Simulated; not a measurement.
**Optical response of a layer of SrH2O2 (model structure)**

A sheet has no bulk dielectric constant, so the results for SrH2O2 (model structure) are given per area. The cell was made here by substitution or stacking, whether or not such a phase is known.

Calculated with an electronic-structure code; DFT, PBE, plane-wave PAW, default files, scalar-relativistic, independent-particle optical response without local fields.

Most raw output is cut from this account.

## (1) Starting point

The cell holds 5 atoms: 1 Sr, 2 O and 2 H. Cell: a = 4.048 Å, b = 4.048 Å, c = 29.838 Å, α = 90.0°, β = 90.0°, γ = 60.0°. All Ca replaced by Sr in a single layer of CaH2O2. Vacuum lies along c. The height across the vacuum is the one that the program set for its solve, not the one typed.

## (2) Relaxation

Spectra hang on bond lengths, so the cell is first brought to its minimum.

This step: DFT, PBE, plane-wave PAW, default files, scalar-relativistic, relaxation.

File input.yaml:

```yaml
crystal:
  lattice:
    - [4.04795276, 0.0, 0.0]
    - [2.02397638, 3.50562993, 0.0]
    - [0.0, 0.0, 18.88545421]
  atoms:
    - { symbol: Sr, position: [0.66666667, 0.66666667, 0.53381324] }
    - { symbol: O, position: [0.0, 0.0, 0.47417541] }
    - { symbol: O, position: [0.33333333, 0.33333333, 0.57992418] }
    - { symbol: H, position: [0.0, 0.0, 0.42007582] }
    - { symbol: H, position: [0.33333333, 0.33333333, 0.52540945] }
  periodic: [true, true, false]
kpoints:
  mp_grid: { grid: [8, 8, 1] }
scf:
  occupations: { method: fermi_dirac, width: 0.05 }
hamiltonian:
  xc: pbe
  pseudopotentials: { kind: paw }
output:
  forces: true
  stress: true
relax:
  f_tol: 0.02
  max_steps: 50
  cell: {}
```

Run with:

```bash
dft run input.yaml --threads 4 --pin off --max-ram 8192MiB --backend cpu --events-out ev --progress --plain --runs-dir out
```

The job ended after 12 s (4 threads of Intel Xeon Platinum 8488C (Sapphire Rapids), shared host; peak memory 0.64 GiB; 43 s of CPU time).

With the open boundary the program solves in a cell lengthened to 29.8 Å along the normal; volumes below are of that cell.

Step by step:

| step | energy less that of the first step (eV) | largest force component (eV/Å) | volume (Å³) |
| --- | --- | --- | --- |
| 1 | 0.0000 | 2.5193 | 423.41 |
| 2 | -0.1109 | 0.8081 | 436.39 |
| 3 | -0.1637 | 0.2538 | 446.17 |
| 4 | -0.1878 | 0.1147 | 441.48 |
| 5 | -0.1890 | 0.0671 | 443.20 |
| 6 | -0.1887 | 0.0015 | 445.31 |
| 7* | -0.2034 | 0.0032 | 445.31 |
| 8 | -0.2028 | 0.0073 | 447.66 |
| 9* | -0.2040 | 0.0071 | 447.66 |

Relaxation steps marked * repeat the geometry before them on a plane-wave basis chosen anew for their cell, so energy and pressure can jump there.

The run keeps the 6 symmetry operations that it works with, so distortions that break them were not tested.

| cell as run | before | after | change |
| --- | --- | --- | --- |
| a (Å) | 4.048 | 4.162 | +2.8 % |
| b (Å) | 4.048 | 4.162 | +2.8 % |

The atoms that moved most (Å, along periodic axes as changes of fractional coordinates times the final cell, across vacuum about the mean position):

| atom | dx | dy | dz | length |
| --- | --- | --- | --- | --- |
| O3 | 0.000 | 0.000 | -0.099 | 0.099 |
| Sr1 | 0.000 | 0.000 | 0.091 | 0.091 |
| H4 | 0.000 | 0.000 | 0.054 | 0.054 |
| H5 | 0.000 | 0.000 | -0.049 | 0.049 |

Final coordinates:

```xyz
5
Lattice="4.1623 0.0000 0.0000 2.0811 3.6046 0.0000 0.0000 0.0000 29.8376" Properties=species:S:1:pos:R:3
Sr    4.1623    2.4031   10.1725
O     0.0000    0.0000    8.9570
O     2.0811    1.2015   10.8533
H     0.0000    0.0000    7.9876
H     2.0811    1.2015    9.8740
```

The relaxation ends with a largest force component of 0.0071 eV/Å.

## (3) Ground state and bands

First the ground state: is it a metal or has it a gap?

This step: DFT, PBE, plane-wave PAW, default files, scalar-relativistic, ground state.

File input.yaml:

```yaml
crystal:
  lattice:
    - [4.1622521887, 0.0, 0.0]
    - [2.0811260943, 3.6046161323, 0.0]
    - [0.0, 0.0, 29.8376177666]
  atoms:
    - { symbol: Sr, position: [0.6666666667, 0.6666666667, 0.3409292554] }
    - { symbol: O, position: [0.0, 0.0, 0.3001909924] }
    - { symbol: O, position: [0.3333333333, 0.3333333333, 0.3637442862] }
    - { symbol: H, position: [0.0, 0.0, 0.267702543] }
    - { symbol: H, position: [0.3333333333, 0.3333333333, 0.3309246691] }
  periodic: [true, true, false]
kpoints:
  mp_grid: { grid: [7, 7, 1] }
  band_path:
    path:
      - [0.0, 0.0, 0.0]
      - [0.0, -0.5, 0.0]
      - [0.33333333, -0.33333333, 0.0]
      - [0.0, 0.0, 0.0]
    npoints: 20
scf:
  occupations: { method: fermi_dirac, width: 0.05 }
  n_extra_bands: 9
hamiltonian:
  xc: pbe
  pseudopotentials: { kind: paw }
output:
  forces: true
  stress: true
  populations: true
  write_bands: true
```

The job ended after 5.8 s (4 threads; peak memory 0.8 GiB).

This step gave:

- free energy: -4714.2530 eV
- Fermi energy: -3.558 eV
- gap by band count: 3.568 eV
- electrons: 24
- symmetry operations: 6
- gap on the k-mesh: 3.568 eV
- gap on the path: 3.568 eV
- least direct gap on the path: 3.568 eV

There is a gap, 3.57 eV on the path, so no carriers' term is needed. The cell is left with forces up to 0.01 eV/Å after its relaxation.

Electronic bands along the path, in eV, zero at the Fermi level; v1 is the highest filled band, c1 the lowest empty one:

| point | v4 | v3 | v2 | v1 | c1 | c2 | c3 | c4 |
| --- | --- | --- | --- | --- | --- | --- | --- | --- |
| Γ | -3.23 | -3.23 | -1.82 | -1.82 | 1.75 | 3.00 | 3.45 | 4.09 |
| halfway | -2.92 | -2.80 | -2.36 | -1.99 | 2.59 | 3.69 | 4.14 | 4.70 |
| M | -2.98 | -2.43 | -2.32 | -2.24 | 4.29 | 4.37 | 4.96 | 5.37 |
| halfway | -3.08 | -2.43 | -2.40 | -2.07 | 4.46 | 4.51 | 4.91 | 5.38 |
| K | -3.17 | -2.44 | -2.40 | -1.97 | 4.72 | 4.75 | 4.91 | 5.17 |
| halfway | -2.90 | -2.69 | -2.46 | -2.01 | 2.82 | 3.91 | 4.36 | 4.82 |
| Γ | -3.23 | -3.23 | -1.82 | -1.82 | 1.75 | 3.00 | 3.45 | 4.09 |

## (4) Spectrum

With the density converged, the vertical transitions are summed over the zone.

This step: DFT, PBE, plane-wave PAW, default files, scalar-relativistic, independent-particle optical response without local fields.

input.yaml, the sections that differ from step 3:

```yaml
kpoints:
  mp_grid: { grid: [7, 7, 1] }
scf:
  occupations: { method: fixed }
output:
  optics:
    e_range: [0, 10]
    de: 0.05
    sigma: 0.05
    nscf_kmesh: { grid: [12, 12, 1] }
    bands: { spectra_wanted_up_to: 10 }
# crystal, hamiltonian: as in step 3
```

The job ended after 19 s (4 threads; peak memory 1.2 GiB).

Read-outs, printed or worked out from the files:

- static polarisability along x: 0.6505 Å
- onset (0.5 % absorbance, or the direct gap if higher): 3.569 eV
- strongest absorbance peak: 7.981 eV
- peak absorbance: 6.056 %
- least direct gap on the mesh: 3.569 eV
- bands summed: 43
- spectra valid up to: 12.82 eV
- program's estimate of the k-sum error in Im epsilon: 0.07 %
- electrons in the f-sum: 10.78

The absorbance of the free sheet, E ∥ x or y has structure finer than the step of the table below, so its rows give means over 0.5 eV, whole bins alone (the curve runs from 0 to 10 eV). Peaks (eV: height): 6.90: 3.34, 7.35: 3.74, 8.00: 5.98, 8.35: 5.04, 9.20: 5.55.

The absorbance of the free sheet, E ∥ x or y by photon energy; means over each step:

| photon energy (eV) | absorbance of the free sheet, E ∥ x or y (%) |
| --- | --- |
| 3.0 | 0 |
| 3.5 | 0.423 |
| 4.0 | 0.940 |
| 4.5 | 0.701 |
| 5.0 | 0.872 |
| 5.5 | 0.899 |
| 6.0 | 1.01 |
| 6.5 | 1.57 |
| 7.0 | 2.84 |
| 7.5 | 3.64 |
| 8.0 | 5.14 |
| 8.5 | 3.90 |
| 9.0 | 4.47 |
| 9.5 | 4.04 |

The Im polarisability per area, E ∥ x or y has structure finer than the step of the table below, so its rows give means over 0.25 eV, whole bins alone (the curve runs from 0 to 10 eV). Peaks (eV: height): 3.650: 0.507, 6.900: 0.786, 7.350: 0.831, 8.000: 1.25, 8.350: 0.999, 9.200: 1.00.

Im polarisability per area, E ∥ x or y against photon energy; means over each step:

photon energy (eV), Im polarisability per area, E ∥ x or y (Å) and a bar:
```
     3.25       0.00 
     3.50       0.12 ###
     3.75       0.46 ############
     4.00       0.37 ##########
     4.25       0.30 ########
     4.50       0.25 #######
     4.75       0.23 ######
     5.00       0.29 ########
     5.25       0.28 #######
     5.50       0.26 #######
     5.75       0.24 #######
     6.00       0.27 #######
     6.25       0.30 ########
     6.50       0.34 #########
     6.75       0.61 #################
     7.00       0.66 ##################
     7.25       0.68 ##################
     7.50       0.68 ##################
     7.75       1.11 ##############################
     8.00       1.11 ##############################
     8.25       0.93 #########################
     8.50       0.73 ####################
     8.75       0.61 #################
     9.00       0.83 #######################
     9.25       0.84 #######################
     9.50       0.72 ###################
     9.75       0.63 #################
```

The Re polarisability per area, E ∥ x or y by photon energy:

| photon energy (eV) | Re polarisability per area, E ∥ x or y (Å) |
| --- | --- |
| 0.00 | 0.650 |
| 0.25 | 0.651 |
| 0.50 | 0.653 |
| 0.75 | 0.657 |
| 1.00 | 0.661 |
| 1.25 | 0.668 |
| 1.50 | 0.676 |
| 1.75 | 0.687 |
| 2.00 | 0.700 |
| 2.25 | 0.717 |
| 2.50 | 0.739 |
| 2.75 | 0.768 |
| 3.00 | 0.811 |
| 3.25 | 0.884 |
| 3.50 | 1.13 |
| 3.75 | 0.857 |
| 4.00 | 0.715 |
| 4.25 | 0.678 |
| 4.50 | 0.686 |
| 4.75 | 0.754 |
| 5.00 | 0.733 |
| 5.25 | 0.728 |
| 5.50 | 0.737 |
| 5.75 | 0.776 |
| 6.00 | 0.830 |
| 6.25 | 0.898 |
| 6.50 | 0.978 |
| 6.75 | 1.06 |
| 7.00 | 0.785 |
| 7.25 | 0.956 |
| 7.50 | 0.794 |
| 7.75 | 0.891 |
| 8.00 | 0.352 |
| 8.25 | 0.401 |
| 8.50 | 0.182 |
| 8.75 | 0.438 |
| 9.00 | 0.483 |
| 9.25 | 0.0850 |
| 9.50 | 0.273 |
| 9.75 | 0.324 |
| 10.00 | 0.468 |

## (5) Static response with local fields

A static field by perturbation theory: the induced potential is included, and the Born charges come with it.

This step: DFT, PBE, plane-wave PAW, default files, scalar-relativistic, static field response by perturbation theory with local fields.

input.yaml, as its differences from that of step 4:

```diff
@@ -19,8 +19,2 @@
   pseudopotentials: { kind: paw }
-output:
-  optics:
-    e_range: [0, 10]
-    de: 0.05
-    sigma: 0.05
-    nscf_kmesh: { grid: [12, 12, 1] }
-    bands: { spectra_wanted_up_to: 10 }
+dielectric: {}
```

Run time: 11 s. Hardware: 4 threads; peak memory 0.98 GiB; 42 s of CPU time.

This step gave:

* static polarisability along x: 0.6211 Å

Polarisability per area with local fields (Å):

```
0.6211 0.0000 0.0000
0.0000 0.6211 0.0000
0.0000 0.0000 0.2093
```

Diagonal elements. Born, by row:

| atom | Z*xx (e) | Z*yy (e) | Z*zz (e) |
| --- | --- | --- | --- |
| Sr1 | 2.575 | 2.575 | 0.813 |
| O2 | -1.579 | -1.579 | -0.393 |
| O3 | -1.655 | -1.655 | -0.434 |
| H4 | 0.256 | 0.256 | 0.008 |
| H5 | 0.403 | 0.403 | 0.007 |

The principal values of the polarisability per area with local fields are 0.2093, 0.6211 and 0.6211 Å.

## (6) Results

| Quantity | Value |
| --- | --- |
| gap on the path | 3.57 eV |
| least direct gap on the path | 3.57 eV |
| static polarisability along x | 0.650 Å |
| onset (0.5 % absorbance, or the direct gap if higher) | 3.57 eV |
| strongest absorbance peak | 7.98 eV |
| peak absorbance | 6.06 % |
| static polarisability along x (static response with local fields) | 0.621 Å |

At this level (PBE, independent particles) the SrH2O2 sheet has a static in-plane polarisability of 0.65 Å (0.62 Å with local fields) and absorbs 0.0 % of green light at normal incidence. The gap on the path is direct, 3.57 eV. In the base run the highest peak of the absorbance is 6.1 % of normally incident light, at 7.98 eV (E ∥ x, up to 10 eV). With local fields and the functional's kernel the static response is 0.621 against 0.650 for independent particles (-5 %). In the base spectrum excitons and phonon-assisted transitions are missing, and so are local fields; PBE gaps are as a rule too small, which pulls the onset down and the polarisability up. In the base run ε includes the program's bounded estimate of what the bands above those summed add. In the base run the cell is 29.8 Å high, and the in-plane polarisability is (ε − 1) times that height over 4π; a run in another cell uses its own height.

[Logs are printed without paths, hosts, clocks, repeated set-up lines and the standing remarks that a program may print on its own settings, such as how far it seeks lower states.]

[Hosts, paths, dates, database ids (printed as entryN), source tags and the programs' standing remarks are cut or masked in the printed files.]
